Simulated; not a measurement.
# Magnetic state of Eu2H6Ru from several starts

Aim: find out whether Eu2H6Ru carries moments, and which collinear order costs least.

Program: an electronic-structure code. Level of theory: PBEsol with U = 4.8 eV on Eu f; plane-wave spin-polarised DFT, collinear, default PAW files, self-consistent single point. Results are calculated unless marked as measured.

## (1) The starting structure

It takes space group Fm-3m (No. 225, cubic). Conventional cell: a = 7.479 Å, b = 7.479 Å, c = 7.479 Å, α = 90.00°, β = 90.00°, γ = 90.00°. Eu has 12 H at 2.65 Å nearest. Nearest to H lie 1 Ru at 1.72 Å and 4 H at 2.44 Å and 4 Eu at 2.65 Å. Ru has 6 H at 1.72 Å nearest. Farther neighbours are not listed.

Structure file:

```cif
data_structure
_symmetry_space_group_name_H-M 'P 1'
_symmetry_Int_Tables_number 1
_cell_length_a 5.2887
_cell_length_b 5.2887
_cell_length_c 5.2887
_cell_angle_alpha 60.000
_cell_angle_beta 60.000
_cell_angle_gamma 60.000
_cell_volume 104.60
loop_
_atom_site_label
_atom_site_type_symbol
_atom_site_fract_x
_atom_site_fract_y
_atom_site_fract_z
_atom_site_occupancy
Eu1 Eu 0.75000 0.75000 0.75000 1
Eu2 Eu 0.25000 0.25000 0.25000 1
H3 H 0.76974 0.76974 0.23026 1
H4 H 0.23026 0.76974 0.23026 1
H5 H 0.76974 0.23026 0.23026 1
H6 H 0.23026 0.23026 0.76974 1
H7 H 0.76974 0.23026 0.76974 1
H8 H 0.23026 0.76974 0.76974 1
Ru9 Ru 0.00000 0.00000 0.00000 1
```

## (2) Order 1, typed as ferro ++

The density is converged from the given moments; the state reached depends on that start.

All moments start parallel, the simplest order.

Input file input.yaml:

```yaml
crystal:
  lattice:
    - [0.0, 3.73967069, 3.73967069]
    - [3.73967069, 0.0, 3.73967069]
    - [3.73967069, 3.73967069, 0.0]
  atoms:
    - { symbol: Eu, position: [0.75, 0.75, 0.75], spin: 7.0 }
    - { symbol: Eu, position: [0.25, 0.25, 0.25], spin: 7.0 }
    - { symbol: H, position: [0.76974252, 0.76974252, 0.23025748] }
    - { symbol: H, position: [0.23025748, 0.76974252, 0.23025748] }
    - { symbol: H, position: [0.76974252, 0.23025748, 0.23025748] }
    - { symbol: H, position: [0.23025748, 0.23025748, 0.76974252] }
    - { symbol: H, position: [0.76974252, 0.23025748, 0.76974252] }
    - { symbol: H, position: [0.23025748, 0.76974252, 0.76974252] }
    - { symbol: Ru, position: [0.0, 0.0, 0.0] }
magnetization:
  spin_polarized: true
kpoints:
  mp_grid: { grid: [10, 10, 10] }
hamiltonian:
  xc: pbesol
  hubbard: { sites: [{ species: Eu, l: f, u_eff: 4.8 }] }
scf:
  occupations: { method: fermi_dirac, width: 0.05 }
  lower_state_search: "off"
checkpoint:
  write: ground.run
  compress: false
  write_wavefunctions: false
  write_every: 100000
```

Started as:

```sh
$ dft run input.yaml --threads 4 --pin off --max-ram 15360MiB --backend cpu --events-out ev --progress --plain --runs-dir out
```

Numbers of over 12 decimals in the logs are rounded to 6 here.

Output:

```text
Eu: projections on atomic orbitals take those of the free atom [Kr 4d10] 4f7 5s2 5p6 5d0 6s2, of charge +0.00 (hamiltonian.pseudopotentials.projection_atoms); the dataset's partial waves leave at most 1.0e-3 of an orbital's norm unspanned inside its sphere
H: projections on atomic orbitals take those of the free atom 1s1, of charge +0.00 (hamiltonian.pseudopotentials.projection_atoms); the dataset's partial waves leave at most 1.2e-11 of an orbital's norm unspanned inside its sphere
Ru: projections on atomic orbitals take those of the free atom [Ar 3d10] 4s2 4p6 4d7 5s1, of charge +0.00 (hamiltonian.pseudopotentials.projection_atoms); the dataset's partial waves leave at most 8.1e-6 of an orbital's norm unspanned inside its sphere
Engine: dft, aarch64-unknown-linux-gnu
Pseudopotentials: kind: paw
Pseudopotential: Eu, paw, valence charge 17, recommended cutoff 420 eV (normal), Eu.paw
Pseudopotential: H, paw, valence charge 1, recommended cutoff 420 eV (normal), H.paw
Pseudopotential: Ru, paw, valence charge 16, recommended cutoff 420 eV (normal), Ru.paw
Functional definition: PBEsol
  exchange = pbesol_x
  correlation = pbesol_c
Crystal: 9 atoms, lattice volume = 104.600 Å³
Basis set: ecut = 420 eV, 2085 PW (Γ)
Bands: 44, of which v1, the nominal top of the filled ones, is band 28 counted from 1 (27 counted from 0)
Symmetry: 48 space group operations
Space group: Fm-3m (ITA 225), of the structure as read, at distance tolerance 4.7e-5 Å
Magnetic group: BNS 225.116 (UNI 1618), of the structure as read, at distance tolerance 4.7e-5 Å
k-points: 47 of 1000
Non-local potential: Eu, projectors of the file, l = 0: 3, l = 1: 2, l = 2: 2, l = 3: 3
Non-local potential: H, projectors of the file, l = 0: 2, l = 1: 1
Non-local potential: Ru, projectors of the file, l = 0: 3, l = 1: 2, l = 2: 2, l = 3: 1
PAW form: soft (Blöchl's): semilocal exchange-correlation on the pseudo side does not see the compensation charge
PAW frozen core: Eu, regenerated for the run's functional, and the local potential with it (the file was generated under x = pbe(κ = 0.804, μ = 0.219515), c = pbe(β = 0.066725))
PAW frozen core: Ru, regenerated for the run's functional, and the local potential with it (the file was generated under x = pbe(κ = 0.804, μ = 0.219515), c = pbe(β = 0.066725))
PAW one-centre angular grid: Eu, 590 points (default); XC on 64 Gauss nodes
PAW one-centre angular grid: H, 110 points (default); XC on 64 Gauss nodes
PAW one-centre angular grid: Ru, 590 points (default); XC on 64 Gauss nodes
Initial density: superposition of atomic densities (chi_scale 0.1, normalization cell)
Starting moments: Σ|m| = 14 μB on 2 of 9 sites
Initial wavefunctions: pseudopotential atomic-orbital guess
Functional: x = pbesol(κ = 0.804, μ = 0.123457), c = pbesol(β = 0.046)
SCF iter   1: F=—  HF=-23242.031941 eV  |F-HF|=—  |Δ(HF+E_count)|=         —  Δρ=2.84e-1 (↑2.84e-1 ↓2.18e-1)  dr2=1.02e1  dr2_m=5.85e1  M=14.000 μB ∫|m|=14.688 μB  β_m=1.00  ethr=3.10e-3  ⟨swp⟩=6.3  Hψ=15173  notcnv=0  defer=2
preconditioner: auto → Resta (q_TF=auto, 2.458 Å⁻¹)  ε∞=5.1  [insulator: Δε(μ)=1.646 eV  Ē_g=11.842 eV  σ=0.050 eV  W_gap=1.00  n_scr=26 (ndim 8)  ℏωp=24.1 eV  f_vac=0.000  D(μ)=0.00/eV (n_scr^D=0)  ε∞_Penn≈5.1]
spin=Collinear: Resta preconditioning applied to the charge; magnetization (m = ρ↑ − ρ↓) channel mixes plain (no charge-response kernel on spin).
SCF iter   2: F=—  HF=-23228.632737 eV  |F-HF|=—  |Δ(HF+E_count)|=    1.34e1  Δρ=5.12e-2 (↑5.12e-2 ↓3.08e-2)  dr2=2.82e0  dr2_m=9.40e-1  M=14.000 μB ∫|m|=14.398 μB  β_m=1.00  ethr=3.10e-3  ⟨swp⟩=3.6  Hψ=10515  notcnv=0  defer=456
SCF iter   3: F=—  HF=-23232.737702 eV  |F-HF|=—  |Δ(HF+E_count)|=    4.10e0  Δρ=1.84e-2 (↑1.84e-2 ↓1.42e-2)  dr2=1.09e0  dr2_m=3.14e-2  M=14.000 μB ∫|m|=14.316 μB  β_m=1.00  ethr=3.10e-3  ⟨swp⟩=4.3  Hψ=9942  notcnv=0  defer=470
SCF iter   4: F=—  HF=-23238.086006 eV  |F-HF|=—  |Δ(HF+E_count)|=    5.35e0  Δρ=8.10e-3 (↑8.10e-3 ↓4.91e-3)  dr2=4.73e-2  dr2_m=2.87e-2  M=14.000 μB ∫|m|=14.312 μB  β_m=0.30  ethr=1.95e-3  ⟨swp⟩=3.9  Hψ=8089  notcnv=0  defer=478
SCF iter   5: F=—  HF=-23241.738911 eV  |F-HF|=—  |Δ(HF+E_count)|=    3.65e0  Δρ=6.61e-3 (↑3.41e-3 ↓6.61e-3)  dr2=4.34e-2  dr2_m=1.79e-2  M=14.000 μB ∫|m|=14.306 μB  β_m=0.30  ethr=8.45e-5  ⟨swp⟩=2.6  Hψ=7658  notcnv=0  defer=464
SCF iter   6: F=—  HF=-23243.048024 eV  |F-HF|=—  |Δ(HF+E_count)|=    1.31e0  Δρ=5.96e-3 (↑3.65e-3 ↓5.96e-3)  dr2=2.19e-2  dr2_m=1.81e-2  M=14.000 μB ∫|m|=14.297 μB  β_m=0.30  ethr=7.76e-5  ⟨swp⟩=3.7  Hψ=8223  notcnv=0  defer=458
SCF iter   7: F=—  HF=-23243.748666 eV  |F-HF|=—  |Δ(HF+E_count)|=   7.01e-1  Δρ=5.80e-3 (↑5.80e-3 ↓3.99e-3)  dr2=4.05e-3  dr2_m=2.26e-2  M=14.000 μB ∫|m|=14.282 μB  β_m=0.30  ethr=3.90e-5  ⟨swp⟩=4.0  Hψ=8237  notcnv=0  defer=462
SCF iter   8: F=—  HF=-23244.043562 eV  |F-HF|=—  |Δ(HF+E_count)|=   2.95e-1  Δρ=3.81e-3 (↑3.81e-3 ↓3.46e-3)  dr2=5.97e-4  dr2_m=1.25e-2  M=14.000 μB ∫|m|=14.283 μB  β_m=0.30  ethr=7.22e-6  ⟨swp⟩=2.1  Hψ=7374  notcnv=0  defer=458
SCF iter   9: F=—  HF=-23244.188815 eV  |F-HF|=—  |Δ(HF+E_count)|=   1.45e-1  Δρ=3.17e-3 (↑3.17e-3 ↓2.88e-3)  dr2=1.39e-4  dr2_m=8.77e-3  M=14.000 μB ∫|m|=14.281 μB  β_m=0.30  ethr=1.07e-6  ⟨swp⟩=2.9  Hψ=7185  notcnv=0  defer=458
Mixer restart at iter 9: flushing history
spin-set hold released at iteration 9 (site moments contracting): the magnetisation degrees of freedom join the quasi-Newton model from the next iteration; the mixer history was flushed
SCF iter  10: F=—  HF=-23244.259934 eV  |F-HF|=—  |Δ(HF+E_count)|=   7.11e-2  Δρ=2.38e-3 (↑2.15e-3 ↓2.38e-3)  dr2=6.97e-5  dr2_m=4.90e-3  M=14.000 μB ∫|m|=14.283 μB  β_m=0.65  ethr=2.49e-7  ⟨swp⟩=2.5  Hψ=6334  notcnv=0  defer=458
SCF iter  11: F=—  HF=-23244.334030 eV  |F-HF|=—  |Δ(HF+E_count)|=   7.41e-2  Δρ=1.74e-3 (↑1.74e-3 ↓3.45e-4)  dr2=2.08e-3  dr2_m=9.73e-4  M=14.000 μB ∫|m|=14.279 μB  β_m=0.52  ethr=1.24e-7  ⟨swp⟩=3.6  Hψ=10636  notcnv=0  defer=461
SCF iter  12: F=—  HF=-23244.333061 eV  |F-HF|=—  |Δ(HF+E_count)|=   9.69e-4  Δρ=4.58e-4 (↑4.58e-4 ↓3.78e-4)  dr2=1.35e-5  dr2_m=1.66e-4  M=14.000 μB ∫|m|=14.283 μB  β_m=0.76  ethr=1.24e-7  ⟨swp⟩=3.2  Hψ=8460  notcnv=0  defer=462
SCF iter  13: F=—  HF=-23244.333168 eV  |F-HF|=—  |Δ(HF+E_count)|=   1.07e-4  Δρ=1.64e-4 (↑1.64e-4 ↓1.41e-4)  dr2=1.15e-4  dr2_m=7.16e-6  M=14.000 μB ∫|m|=14.283 μB  β_m=0.71  ethr=2.42e-8  ⟨swp⟩=2.4  Hψ=6602  notcnv=0  defer=461
SCF iter  14: F=—  HF=-23244.333156 eV  |F-HF|=—  |Δ(HF+E_count)|=   1.12e-5  Δρ=7.56e-5 (↑7.56e-5 ↓4.59e-5)  dr2=1.58e-5  dr2_m=1.35e-6  M=14.000 μB ∫|m|=14.284 μB  β_m=0.60  ethr=2.42e-8  ⟨swp⟩=2.5  Hψ=6445  notcnv=0  defer=461
SCF iter  15: F=—  HF=-23244.333154 eV  |F-HF|=—  |Δ(HF+E_count)|=   2.44e-6  Δρ=1.52e-5 (↑1.52e-5 ↓7.73e-6)  dr2=6.24e-7  dr2_m=4.64e-8  M=14.000 μB ∫|m|=14.284 μB  β_m=0.80  ethr=2.42e-8  ⟨swp⟩=2.2  Hψ=4786  notcnv=0  defer=461
SCF iter  16: F=-23244.333154 eV  HF=-23244.333154 eV  |F-HF|=5.72e-9  |Δ(HF+E_count)|=   8.13e-8  Δρ=1.90e-6 (↑1.90e-6 ↓1.35e-6)  dr2=9.52e-9  dr2_m=1.08e-9  M=14.000 μB ∫|m|=14.284 μB  ethr=1.79e-10  ⟨swp⟩=11.7  Hψ=18692  notcnv=0
SCF 1 converged in 16 iterations: F = -23244.333154 eV  dr2 = 9.52e-9
  greatest PAW one-centre occupation: 1.000 electrons in one spin orbital (limit 2), on the Eu atom at site 1 (counted from 0), in its partial waves of l = 0
SCF converged after 16 iterations
Magnetization: 14.0000 μB (35.0000 up, 21.0000 down)
Absolute magnetization: 14.2839 μB (∫|ρ↑−ρ↓|, with the PAW one-centre terms)
Spin contamination: 0.0197 ħ² per cell (⟨S²⟩ above its minimum at these occupations)
Per-site moments (μB) at R_I (Å): [(6.772782, 1.092492), (6.772782, 1.092492), (-0.010909, 0.710397), (-0.010909, 0.710397), (-0.010909, 0.710397), (-0.010909, 0.710397), (-0.010909, 0.710397), (-0.010909, 0.710397), (-0.043715, 0.710397)]
Free energy (F): -23244.333154 eV
Harris-Foulkes:  -23244.333154 eV  (|F-HF|=5.72e-9)
Internal energy: -23244.333153 eV  (E = F + TS)
E sigma→0 (E₀):  -23244.333154 eV
Entropy (-TS):   -0.000000 eV (-0.000 meV/atom)
Fermi energy:    10.174187 eV
--- Per-component energies (eV) ---
  E_band       = -276.244678
  E_kinetic    = 1297.647596
  E_local      = -6363.245396  (includes V_loc(G=0)·N_el)
  E_nonlocal   = 1316.921903
  E_hartree    = 2451.492985
  E_xc         = -594.669642
  E_vxc        = -713.012895  (∫ρ·V_xc dr)
  E_hubbard    = 0.231028  (on-site DFT+U / exact-exchange correction)
  E_vhub       = -33.046883  (the Hubbard potential's part of the band-sum identity)
  E_paw        = -15984.419554  (= ΣΔE_a)
  E_vpaw       = -684.493806  (= ΣTr[D̂ρ^β])
  E_aug_tail   = -0.006883  (compensation charges beyond the density's cutoff)
  E_ewald      = -5369.712149
  E_core_change = 1.426958  (= ΣΔE_core)
  E_smearing   = -0.000000  (= −TS)
  E_closure    = 0.000000  (closes the sum)
  Σ components = -23244.333154   (vs F -23244.333154, Δ=0.00e0)
Occupation matrices written to <dir>
```

It took 12 s on 4 threads of Arm Neoverse V2, shared host; peak memory 0.73 GiB; 44 s of CPU time.

The column dr2 measures how far the density is from self-consistency, as an energy; F and HF (Harris–Foulkes) agree once it is small.

Site moment by atom:

```
atom  site moment (μB)
 Eu1              6.77
 Eu2              6.77
  H3             -0.01
  H4             -0.01
  H5             -0.01
  H6             -0.01
  H7             -0.01
  H8             -0.01
 Ru9             -0.04
```

The run ends ferromagnetic, with moments up to 6.77 μB.

## (3) Run 2 (antiferro +−)

Now an order with opposed moments, at the same cutoff and smearing.

input.yaml, as its differences from that of step 2:

```diff
@@ -7,3 +7,3 @@
     - { symbol: Eu, position: [0.75, 0.75, 0.75], spin: 7.0 }
-    - { symbol: Eu, position: [0.25, 0.25, 0.25], spin: 7.0 }
+    - { symbol: Eu, position: [0.25, 0.25, 0.25], spin: -7.0 }
     - { symbol: H, position: [0.76974252, 0.76974252, 0.23025748] }
```

Output:

```text
[...]
Crystal: 9 atoms, lattice volume = 104.600 Å³
Basis set: ecut = 420 eV, 2085 PW (Γ)
Bands: 44, of which v1, the nominal top of the filled ones, is band 28 counted from 1 (27 counted from 0)
Symmetry: 24 space group operations
[...]
k-points: 47 of 1000 (time reversal used)
[...]
Starting moments: Σ|m| = 14 μB on 2 of 9 sites
Starting magnetic order: antiferromagnet; an inversion exchanges its spin sublattices: spin-degenerate at every k-point
[...]
SCF iter   1: F=—  HF=-23242.307156 eV  |F-HF|=—  |Δ(HF+E_count)|=         —  Δρ=2.53e-1 (↑2.53e-1 ↓2.53e-1)  dr2=1.04e1  dr2_m=5.87e1  M=0.000 μB ∫|m|=14.347 μB  β_m=1.00  ethr=3.10e-3  ⟨swp⟩=5.7  Hψ=15333  notcnv=0  defer=138
[...]
SCF iter  14: F=-23244.309135 eV  HF=-23244.309135 eV  |F-HF|=2.91e-8  |Δ(HF+E_count)|=   2.59e-7  Δρ=3.46e-6 (↑3.46e-6 ↓3.46e-6)  dr2=2.85e-8  dr2_m=1.78e-9  M=-0.000 μB ∫|m|=14.051 μB  ethr=1.79e-10  ⟨swp⟩=14.6  Hψ=25837  notcnv=0
SCF 1 converged in 14 iterations: F = -23244.309135 eV  dr2 = 2.85e-8
[...]
SCF converged after 14 iterations
Magnetization: -0.0000 μB (28.0000 up, 28.0000 down)
Absolute magnetization: 14.0508 μB (∫|ρ↑−ρ↓|, with the PAW one-centre terms)
[...]
Per-site moments (μB) at R_I (Å): [(6.767308, 1.092492), (-6.767308, 1.092492), (-7.427792138977584e-11, 0.710397), (-7.427788343887678e-11, 0.710397), (-7.427916485856264e-11, 0.710397), (-7.427844625254147e-11, 0.710397), (-7.427857616527666e-11, 0.710397), (-7.427759200209358e-11, 0.710397), (4.665853147532954e-9, 0.710397)]
Free energy (F): -23244.309135 eV
[...]
Internal energy: -23244.309135 eV  (E = F + TS)
E sigma→0 (E₀):  -23244.309135 eV
Entropy (-TS):   -0.000000 eV (-0.000 meV/atom)
Fermi energy:    10.180744 eV
[...]
Occupation matrices written to <dir>
```

The job ended after 16 s (4 threads; peak memory 0.71 GiB).

Site moment by atom:

```
atom  site moment (μB)
 Eu1              6.77
 Eu2             -6.77
  H3              0.00
  H4              0.00
  H5              0.00
  H6              0.00
  H7              0.00
  H8              0.00
 Ru9              0.00
```

The run ends antiferromagnetic, with moments up to 6.77 μB, 2.67 meV an atom above the first run in free energy.

## (4) The states side by side

Lowest of the starts tried; no proof of the ground state. Ranking, by row:

| typed order | final state | order kept | energy over the lowest (meV an atom) | energy (meV a magnetic atom) | largest moment (μB) | net moment (μB a cell) | atoms |
| --- | --- | --- | --- | --- | --- | --- | --- |
| ferro ++ | ferromagnetic | yes | 0 | 0 | 6.773 | 14 | 9 |
| antiferro +- | antiferromagnetic | yes | 2.669 | 12.01 | 6.767 | 0 | 9 |

## (5) Summary of results

```json
{
  "lowest state found": "ferromagnetic (typed ferro ++)",
  "largest site moment in that state": "6.77 μB",
  "net moment a cell in that state": "14 μB",
  "next state": "antiferromagnetic, 12.0 meV a magnetic atom higher"
}
```

Of the runs that finished, the ferromagnetic state from the start «ferro ++» lies lowest, with moments up to 6.77 μB, 12 meV a magnetic atom below the next, an antiferromagnetic state. The moments on Eu change by no more than 1 % between the orders, so they keep their size.

What this leaves open: Only 2 distinct end states were reached, which is no proof of the ground state: further patterns and wavevectors are not in the ranking. The cell is a computed entry of a database, at its computed volume; whether it is the phase that this substance takes at low temperature was not checked, so the results belong to this structure alone. The program's own search for lower states was off in the run that this rests on. The 4f shell is half filled, so it carries no orbital moment to first order.

[Logs and program files are shortened in this print: banners, set-up blocks, solver, clock and traceback lines can be left out without a mark of their own.]

[Logs are printed without paths, hosts, clocks, repeated set-up lines and the standing remarks that a program may print on its own settings, such as how far it seeks lower states.]

[Hosts, paths, dates, database ids (printed as entryN), source tags and the programs' standing remarks are cut or masked in the printed files.]

[Where a cell is said to come from a database of computed structures, the database is the Materials Project.]
